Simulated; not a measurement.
**LaC2 (I4/mmm): phonon-mediated transition temperature**

Wanted: λ, ω_log and Tc of LaC2 (I4/mmm). The cell shown first is a relaxed one, from steps not shown here.

Method: DFT PBEsol, scalar-relativistic, plane waves, PAW.

The experiments to compare with:

For LaC2 (bulk crystal), “Superconductivity in La3Pt4” (2012, arxiv:1210.4624) quotes earlier work: superconducting transition temperature (literature Tc) 1.6 K.

**1. The cell after earlier relaxation steps**

It takes space group I4/mmm (No. 139, tetragonal). The conventional cell has a = 3.892 Å, b = 3.892 Å, c = 6.530 Å, α = 90.00°, β = 90.00°, γ = 90.00°. La has 10 C at 2.62 to 2.83 Å nearest. Nearest to C lie 1 C at 1.29 Å and 5 La at 2.62 to 2.83 Å. Farther neighbours are not listed.

**2. Electron–phonon run: q 3×3×3, k 9×9×9, scattering 12×12×12**

The run that gives the couplings also evaluates McMillan's and Allen and Dynes's formulas and, where asked, the Eliashberg equations, over a range of μ*.

File input.yaml:

```yaml
crystal:
  lattice:
    - [-1.9458893432, 1.9458893432, 3.264882709]
    - [1.9458893432, -1.9458893432, 3.264882709]
    - [1.9458893432, 1.9458893432, -3.264882709]
  atoms:
    - { symbol: La, position: [0.0, 0.0, 0.0] }
    - { symbol: C, position: [0.4009399493, 0.4009399493, 0.0] }
    - { symbol: C, position: [0.5990600507, 0.5990600507, 0.0] }
kpoints:
  mp_grid: { grid: [9, 9, 9] }
hamiltonian:
  xc: pbesol
scf:
  occupations: { method: methfessel_paxton, width: 0.2 }
output:
  eigenvalues: true
phonons:
  method: dfpt
  qmesh: [3, 3, 3]
  temperatures: { t_max: 1000, t_step: 50 }
  qpath:
    path:
      - [[0.0, 0.0, 0.0], [0.0, 0.0, 0.5], [0.25, 0.25, 0.25], [0.0, 0.5, 0.0], [0.0, 0.0, 0.0], [0.5, 0.5, -0.5], [0.33880576, 0.66119424, -0.33880576]]
      - [[-0.33880576, 0.33880576, 0.33880576], [0.0, 0.0, 0.0]]
      - [[0.0, 0.0, 0.5], [-0.17761151, 0.17761151, 0.5]]
      - [[0.5, 0.5, -0.17761151], [0.5, 0.5, -0.5]]
    npoints: 10
  electrical_resistivity:
    mesh: [12, 12, 12]
    temperatures: [20.0, 50.0, 80.0, 100.0, 150.0, 200.0, 273.0, 300.0, 400.0, 500.0, 600.0, 800.0]
  superconductivity: { mesh: [12, 12, 12] }
```

Launch:

```console
dft run input.yaml --threads 8 --pin off --max-ram 16384MiB --backend cpu --events-out ev --progress --plain --runs-dir out
```

Numbers of over 12 decimals in the logs are rounded to 6 here.

What it wrote:

```text
Engine: dft, aarch64-unknown-linux-gnu
Pseudopotentials: kind: paw
Pseudopotential: La, paw, valence charge 11, recommended cutoff 420 eV (normal), La.paw
Pseudopotential: C, paw, valence charge 4, recommended cutoff 420 eV (normal), C.paw
Functional definition: PBEsol
  exchange = pbesol_x
  correlation = pbesol_c
Crystal: 3 atoms, lattice volume = 49.450 Å³
Basis set: ecut = 420 eV, 967 PW (Γ), exchange–correlation on 60×60×60 points (8 copies of the dense FFT grid, shifted against one another)
Bands: 14, of which v1, the nominal top of the filled ones, is band 10 counted from 1 (9 counted from 0)
Symmetry: 16 space group operations
k-points: 75 of 729
Non-local potential: La, projectors of the file, l = 0: 3, l = 1: 2, l = 2: 2, l = 3: 3
Non-local potential: C, projectors of the file, l = 0: 2, l = 1: 2, l = 2: 1
PAW form: soft (Blöchl's): semilocal exchange-correlation on the pseudo side does not see the compensation charge
PAW frozen core: La, regenerated for the run's functional, and the local potential with it (the file was generated under x = pbe(κ = 0.804, μ = 0.219515), c = pbe(β = 0.066725))
PAW frozen core: C, regenerated for the run's functional, and the local potential with it (the file was generated under x = pbe(κ = 0.804, μ = 0.219515), c = pbe(β = 0.066725))
PAW one-centre angular grid: La, 590 points (default); XC on 64 Gauss nodes
PAW one-centre angular grid: C, 110 points (default); XC on 64 Gauss nodes
Initial density: superposition of atomic densities (neutral atoms: chi_scale 0, normalization atom), corrected by the library's trained network
Initial wavefunctions: pseudopotential atomic-orbital guess
Functional: x = pbesol(κ = 0.804, μ = 0.123457), c = pbesol(β = 0.046)
SCF iter   1: F=—  HF=-6655.035948 eV  |F-HF|=—  |Δ(HF+E_count)|=         —  Δρ=5.71e-3  dr2=2.03e-2  ethr=1.77e-3  ⟨swp⟩=4.1  Hψ=4641  notcnv=0
preconditioner: auto → Kerker (q_TF=auto, 2.326 Å⁻¹)  [metal: Δε(μ)=0.018 eV  Ē_g=11.315 eV  σ=0.200 eV  W_gap=0.08  n_scr=14 (ndim 8)  ℏωp=21.8 eV  f_vac=0.000  D(μ)=1.21/eV (n_scr^D=10)]
SCF iter   2: F=—  HF=-6655.031531 eV  |F-HF|=—  |Δ(HF+E_count)|=   4.42e-3  S|Δr|=    0.00e0  Δρ=2.41e-3  dr2=3.65e-3  ethr=1.07e-4  ⟨swp⟩=2.5  Hψ=2104  notcnv=0
SCF iter   3: F=—  HF=-6655.031125 eV  |F-HF|=—  |Δ(HF+E_count)|=   4.06e-4  S|Δr|=    0.00e0  Δρ=6.52e-4  dr2=2.63e-4  ethr=1.92e-5  ⟨swp⟩=2.0  Hψ=1379  notcnv=0
SCF iter   4: F=—  HF=-6655.031134 eV  |F-HF|=—  |Δ(HF+E_count)|=   9.41e-6  S|Δr|=    0.00e0  Δρ=1.42e-4  dr2=1.04e-5  ethr=1.39e-6  ⟨swp⟩=2.5  Hψ=1719  notcnv=0
SCF iter   5: F=—  HF=-6655.031138 eV  |F-HF|=—  |Δ(HF+E_count)|=   3.62e-6  S|Δr|=    0.00e0  Δρ=3.52e-5  dr2=5.11e-7  ethr=5.47e-8  ⟨swp⟩=2.5  Hψ=1650  notcnv=0
SCF iter   6: F=—  HF=-6655.031138 eV  |F-HF|=—  |Δ(HF+E_count)|=   3.87e-7  S|Δr|=    0.00e0  Δρ=6.88e-6  dr2=1.97e-8  ethr=2.69e-9  ⟨swp⟩=2.5  Hψ=1785  notcnv=0
SCF iter   7: F=—  HF=-6655.031138 eV  |F-HF|=—  |Δ(HF+E_count)|=   4.89e-9  S|Δr|=    0.00e0  Δρ=1.21e-6  dr2=7.68e-10  ethr=1.04e-10  ⟨swp⟩=2.4  Hψ=1615  notcnv=0
SCF iter   8: F=—  HF=-6655.031138 eV  |F-HF|=—  |Δ(HF+E_count)|=  1.90e-10  S|Δr|=    0.00e0  Δρ=2.50e-7  dr2=4.38e-11  ethr=4.04e-12  ⟨swp⟩=2.5  Hψ=1768  notcnv=0
SCF iter   9: F=-6655.031138 eV  HF=-6655.031138 eV  |F-HF|=9.09e-13  |Δ(HF+E_count)|=  1.82e-12  S|Δr|=    0.00e0  Δρ=6.35e-8  dr2=2.55e-12  ethr=1.00e-12  ⟨swp⟩=6.4  Hψ=5062  notcnv=0
SCF 1 converged in 9 iterations: F = -6655.031138 eV  dr2 = 2.55e-12
  greatest PAW one-centre occupation: 0.972 electrons in one spin orbital (limit 2), on the La atom at site 0 (counted from 0), in its partial waves of l = 0
phonons: the bands overlap, so this run is a metal and interpolates without the dipole-dipole term. If the crystal is really an insulator or semiconductor, its LO-TO splitting is missing
NSCF: frozen V_eff on 75 k-points
NSCF: frozen V_eff on 125 k-points
DFPT response loops at q = (0, 0, 0) (fractional): preconditioner auto → Kerker (q_TF=auto, 2.326 Å⁻¹) (partly filled bands, converged f_vac=0.000); β = 1.00, the filter's whole step (`scf.mixing.beta` (0.50) is not read by the response loops under this deck's `scf.mixing.preconditioner`; to damp them name `kerker` or `kerker_dos`, under which they read `scf.mixing.beta`, and type it under 1.00, their step now; both keys bind the ground state too); Broyden in place of MSR1
NSCF: frozen V_eff on 810 k-points
DFPT response loops at q = (0, 0, 0.333333) (fractional): mixed as the last ones told, above
NSCF: frozen V_eff on 810 k-points
DFPT response loops at q = (0, 0.333333, 0) (fractional): mixed as the last ones told, above
NSCF: frozen V_eff on 1458 k-points
DFPT response loops at q = (0, 0.333333, 0.333333) (fractional): mixed as the last ones told, above
NSCF: frozen V_eff on 450 k-points
DFPT response loops at q = (0.333333, 0.333333, -0.333333) (fractional): mixed as the last ones told, above
NSCF: frozen V_eff on 450 k-points
DFPT response loops at q = (0.333333, -0.333333, 0.333333) (fractional): mixed as the last ones told, above
SCF iter   1: F=—  HF=-6655.035948 eV  |F-HF|=—  |Δ(HF+E_count)|=         —  Δρ=5.71e-3  dr2=2.03e-2  ethr=1.77e-3  ⟨swp⟩=4.1  Hψ=4641  notcnv=0
SCF iter   2: F=—  HF=-6655.031531 eV  |F-HF|=—  |Δ(HF+E_count)|=   4.42e-3  S|Δr|=    0.00e0  Δρ=2.41e-3  dr2=3.65e-3  ethr=1.07e-4  ⟨swp⟩=2.5  Hψ=2104  notcnv=0
SCF iter   3: F=—  HF=-6655.031125 eV  |F-HF|=—  |Δ(HF+E_count)|=   4.06e-4  S|Δr|=    0.00e0  Δρ=6.52e-4  dr2=2.63e-4  ethr=1.92e-5  ⟨swp⟩=2.0  Hψ=1379  notcnv=0
SCF iter   4: F=—  HF=-6655.031134 eV  |F-HF|=—  |Δ(HF+E_count)|=   9.41e-6  S|Δr|=    0.00e0  Δρ=1.42e-4  dr2=1.04e-5  ethr=1.39e-6  ⟨swp⟩=2.5  Hψ=1719  notcnv=0
SCF iter   5: F=—  HF=-6655.031138 eV  |F-HF|=—  |Δ(HF+E_count)|=   3.62e-6  S|Δr|=    0.00e0  Δρ=3.52e-5  dr2=5.11e-7  ethr=5.47e-8  ⟨swp⟩=2.5  Hψ=1650  notcnv=0
SCF iter   6: F=—  HF=-6655.031138 eV  |F-HF|=—  |Δ(HF+E_count)|=   3.87e-7  S|Δr|=    0.00e0  Δρ=6.88e-6  dr2=1.97e-8  ethr=2.69e-9  ⟨swp⟩=2.5  Hψ=1785  notcnv=0
SCF iter   7: F=—  HF=-6655.031138 eV  |F-HF|=—  |Δ(HF+E_count)|=   4.89e-9  S|Δr|=    0.00e0  Δρ=1.21e-6  dr2=7.68e-10  ethr=1.04e-10  ⟨swp⟩=2.4  Hψ=1615  notcnv=0
SCF iter   8: F=—  HF=-6655.031138 eV  |F-HF|=—  |Δ(HF+E_count)|=  1.90e-10  S|Δr|=    0.00e0  Δρ=2.50e-7  dr2=4.38e-11  ethr=4.04e-12  ⟨swp⟩=2.5  Hψ=1768  notcnv=0
SCF iter   9: F=-6655.031138 eV  HF=-6655.031138 eV  |F-HF|=3.64e-12  |Δ(HF+E_count)|=  1.82e-12  S|Δr|=    0.00e0  Δρ=6.37e-8  dr2=2.59e-12  ethr=1.00e-12  ⟨swp⟩=2.6  Hψ=2187  notcnv=0
SCF 2 converged in 9 iterations: F = -6655.031138 eV  dr2 = 2.59e-12
NSCF: frozen V_eff on 75 k-points
[...]
600.00      3.7240e1              no      4.2465e1      4.2465e1      2.6791e1        3.8270e1          3.4752e1
    800.00      5.0206e1              no      5.7184e1      5.7184e1      3.6249e1        5.1699e1          4.6819e1
  mean free path at 20 K (of a tensor a third of its trace): 9891 nm by what each carries, 6517 by the Fermi surface alone
  Hall coefficient in a weak field at 20 K (a third of the trace): -3.819e-10 m³/C (as a tensor it moves by 21.2 % between the two finest meshes); by each state's relaxation time: -3.810e-10 m³/C; by a constant relaxation time: -2.747e-10 m³/C
  mean free path at 50 K (of a tensor a third of its trace): 218 nm by what each carries, 170 by the Fermi surface alone
  Hall coefficient in a weak field at 50 K (a third of the trace): -3.270e-10 m³/C (as a tensor it moves by 3.8 % between the two finest meshes); by each state's relaxation time: -3.109e-10 m³/C; by a constant relaxation time: -2.732e-10 m³/C
  mean free path at 80 K (of a tensor a third of its trace): 70.0 nm by what each carries, 59.4 by the Fermi surface alone
  Hall coefficient in a weak field at 80 K (a third of the trace): -3.052e-10 m³/C (as a tensor it moves by 3.4 % between the two finest meshes); by each state's relaxation time: -2.904e-10 m³/C; by a constant relaxation time: -2.721e-10 m³/C
  mean free path at 100 K (of a tensor a third of its trace): 45.5 nm by what each carries, 39.2 by the Fermi surface alone
  Hall coefficient in a weak field at 100 K (a third of the trace): -2.988e-10 m³/C (as a tensor it moves by 3.1 % between the two finest meshes); by each state's relaxation time: -2.844e-10 m³/C; by a constant relaxation time: -2.716e-10 m³/C
  mean free path at 150 K (of a tensor a third of its trace): 22.6 nm by what each carries, 19.8 by the Fermi surface alone
  Hall coefficient in a weak field at 150 K (a third of the trace): -2.895e-10 m³/C (as a tensor it moves by 2.5 % between the two finest meshes); by each state's relaxation time: -2.757e-10 m³/C; by a constant relaxation time: -2.711e-10 m³/C
  mean free path at 200 K (of a tensor a third of its trace): 14.6 nm by what each carries, 12.9 by the Fermi surface alone
  Hall coefficient in a weak field at 200 K (a third of the trace): -2.842e-10 m³/C (as a tensor it moves by 2.2 % between the two finest meshes); by each state's relaxation time: -2.709e-10 m³/C; by a constant relaxation time: -2.710e-10 m³/C
  mean free path at 273 K (of a tensor a third of its trace): 9.69 nm by what each carries, 8.60 by the Fermi surface alone
  Hall coefficient in a weak field at 273 K (a third of the trace): -2.809e-10 m³/C (as a tensor it moves by 2.1 % between the two finest meshes); by each state's relaxation time: -2.680e-10 m³/C; by a constant relaxation time: -2.710e-10 m³/C
  mean free path at 300 K (of a tensor a third of its trace): 8.64 nm by what each carries, 7.67 by the Fermi surface alone
  Hall coefficient in a weak field at 300 K (a third of the trace): -2.803e-10 m³/C (as a tensor it moves by 2.1 % between the two finest meshes); by each state's relaxation time: -2.675e-10 m³/C; by a constant relaxation time: -2.710e-10 m³/C
  mean free path at 400 K (of a tensor a third of its trace): 6.19 nm by what each carries, 5.50 by the Fermi surface alone
  Hall coefficient in a weak field at 400 K (a third of the trace): -2.796e-10 m³/C (as a tensor it moves by 2.1 % between the two finest meshes); by each state's relaxation time: -2.671e-10 m³/C; by a constant relaxation time: -2.712e-10 m³/C
  mean free path at 500 K (of a tensor a third of its trace): 4.85 nm by what each carries, 4.31 by the Fermi surface alone
  Hall coefficient in a weak field at 500 K (a third of the trace): -2.798e-10 m³/C (as a tensor it moves by 2.2 % between the two finest meshes); by each state's relaxation time: -2.676e-10 m³/C; by a constant relaxation time: -2.715e-10 m³/C
  mean free path at 600 K (of a tensor a third of its trace): 4.00 nm by what each carries, 3.55 by the Fermi surface alone
  Hall coefficient in a weak field at 600 K (a third of the trace): -2.805e-10 m³/C (as a tensor it moves by 2.4 % between the two finest meshes); by each state's relaxation time: -2.686e-10 m³/C; by a constant relaxation time: -2.718e-10 m³/C
  mean free path at 800 K (of a tensor a third of its trace): 2.98 nm by what each carries, 2.63 by the Fermi surface alone
  Hall coefficient in a weak field at 800 K (a third of the trace): -2.829e-10 m³/C (as a tensor it moves by 3.0 % between the two finest meshes); by each state's relaxation time: -2.717e-10 m³/C; by a constant relaxation time: -2.725e-10 m³/C
  the resistivity times a path that all electrons share, by the Fermi surface of the deck's mesh alone (a third of the trace): 1.310e-15 Ω·m²
  not converged in the mesh (λ; λ_tr; the resistivity at 20 K by 92.33 %; the resistivity at 50 K by 46.73 %; the resistivity at 80 K by 40.71 %; the resistivity at 100 K by 39.27 %; the resistivity at 150 K by 37.72 %; the resistivity at 200 K by 37.21 %; the resistivity at 273 K by 37.16 %; the resistivity at 300 K by 37.23 %; the resistivity at 400 K by 37.60 %; the resistivity at 500 K by 37.81 %; the resistivity [...]
  vibrations of 27 cells: unjudged by the run; compare a larger repeat
  the changes of the potential over all sites missed a rigid shift's by 0.00 % (the site terms' by 0.01 %)
--- Superconductivity: potentials and phonons of a 3×3×3 supercell ---
           mesh         λ    ħω_log (meV)  μ* declared at (meV)
       12×12×12    0.4903          20.885               41.806
          6×6×6    0.5815          20.806               42.148
          3×3×3    0.3857          23.863               43.339
  λ by the species' shares of the modes' patterns: La 0.2510, C 0.2393
  with the Fermi level up to 205.1 meV (the hardest mode) off, states and modes as they are: density of states 0.4101 to 0.5527 /eV of one spin and cell, λ 0.3822 to 0.5262
  transition temperature on the deck's mesh (K), isotropic and anisotropic, restricted to the Fermi surface (FSR) and over the full bandwidth (FBW), and the last with the density of states resolved in a narrower window:
        μ*   McMillan   Allen–Dynes      iso. FSR      iso. FBW    aniso. FSR    aniso. FBW  narrow window
      0.08      3.643         3.743         3.150         3.148         3.590         3.597          3.599
      0.10      2.723         2.791         2.291         2.280         2.682         2.676          2.681
      0.12      1.945         1.989         1.612         1.591         1.950         1.932          1.941
      0.13      1.611         1.645         1.333         1.309         1.644         1.622          1.632
      0.14      1.312         1.340         1.091         1.064         1.376         1.349          1.360
      0.16      0.823         0.839         0.705         0.677         0.938         0.907          0.919
      0.20      0.236         0.240         0.248         0.225         0.386         0.357          0.367
  isotope coefficients −∂ln Tc/∂ln M under μ* = 0.13, the force constants as they are, of the isotropic transitions restricted to the Fermi surface and over the full bandwidth: La 0.336 and 0.337, C -0.001 and 0.000
  gaps at the Fermi level over the full bandwidth under μ* = 0.1, 0.669 K: 0.244 to 0.558 meV
  gaps at the Fermi level over the full bandwidth under μ* = 0.13, 0.405 K: 0.133 to 0.351 meV
  gaps at the Fermi level over the full bandwidth under μ* = 0.16, 0.227 K: 0.065 to 0.205 meV
  not converged in the mesh (λ, the transition temperature): between neighbouring meshes, the two finest first, λ moves by 18.59 % and 33.68 % and the anisotropic transition temperature over the full bandwidth at μ* = 0.13 by 105.32 % and 87.00 %; converged means that the two finest part by at most 2.00 % and 5.00 %
  vibrations of 27 cells: unjudged by the run; compare a larger repeat
  the changes of the potential over all sites missed a rigid shift's by 0.00 % (the site terms' by 0.01 %)
[key lines of the parts left out:]
SCF converged after 9 iterations
Free energy (F): -6655.031138 eV
Fermi energy:    10.620541 eV
```

The job ended after 4.8 min (8 threads of Arm Neoverse V2, shared host; peak memory 5 GiB).

The column dr2 measures how far the density is from self-consistency, as an energy; F and HF (Harris–Foulkes) agree once it is small.

This step gave:

```yaml
volume_per_atom: 16.48 Å³
metallic_on_mesh: yes
gap_on_the_k_mesh: 0 eV
zero_point_energy: 0.2174 eV/cell
share_of_imaginary_modes_in_the_plain_interpolation_between_solved_wavevectors: 0
highest_frequency_solved_or_plainly_interpolated: 1654 cm⁻¹
debye_temperature_second_moment: 1093 K
resistivity_at_300_k: 17.23 μΩ cm, mean of the axes
coupling_constant_lambda: 0.4903
density_of_states_at_the_fermi_level: 0.5197 states/eV a spin and cell
log_mean_phonon_energy_omega_log: 20.89 meV
transport_coupling_constant_lambda_tr: 0.523, 0.523, 0.4666 (xx, yy, zz)
drude_plasma_energy: 5.24, 5.24, 6.269 eV (xx, yy, zz)
resistivity_times_mean_free_path: 14.62, 14.62, 10.05 × 10⁻¹⁶ Ω m² (xx, yy, zz)
second_moment_phonon_energy_omega: 41.81 meV
```

Transition temperatures:

```tsv
μ*	McMillan Tc (K)	Allen–Dynes Tc (K)	isotropic Fermi-surface Tc (K)	isotropic full bandwidth Tc (K)	anisotropic Fermi-surface Tc (K)	anisotropic full bandwidth Tc (K)	anisotropic narrow window Tc (K)
0.08	3.64	3.74	3.15	3.15	3.59	3.6	3.6
0.1	2.72	2.79	2.29	2.28	2.68	2.68	2.68
0.12	1.95	1.99	1.61	1.59	1.95	1.93	1.94
0.13	1.61	1.65	1.33	1.31	1.64	1.62	1.63
0.14	1.31	1.34	1.09	1.06	1.38	1.35	1.36
0.16	0.823	0.839	0.705	0.677	0.938	0.907	0.919
0.2	0.236	0.24	0.248	0.225	0.386	0.357	0.367
```

(Continued in part 2 of 2.)

[Logs are printed without paths, hosts, clocks, repeated set-up lines and the standing remarks that a program may print on its own settings, such as how far it seeks lower states.]

[Hosts, paths, dates, database ids (printed as entryN), source tags and the programs' standing remarks are cut or masked in the printed files.]
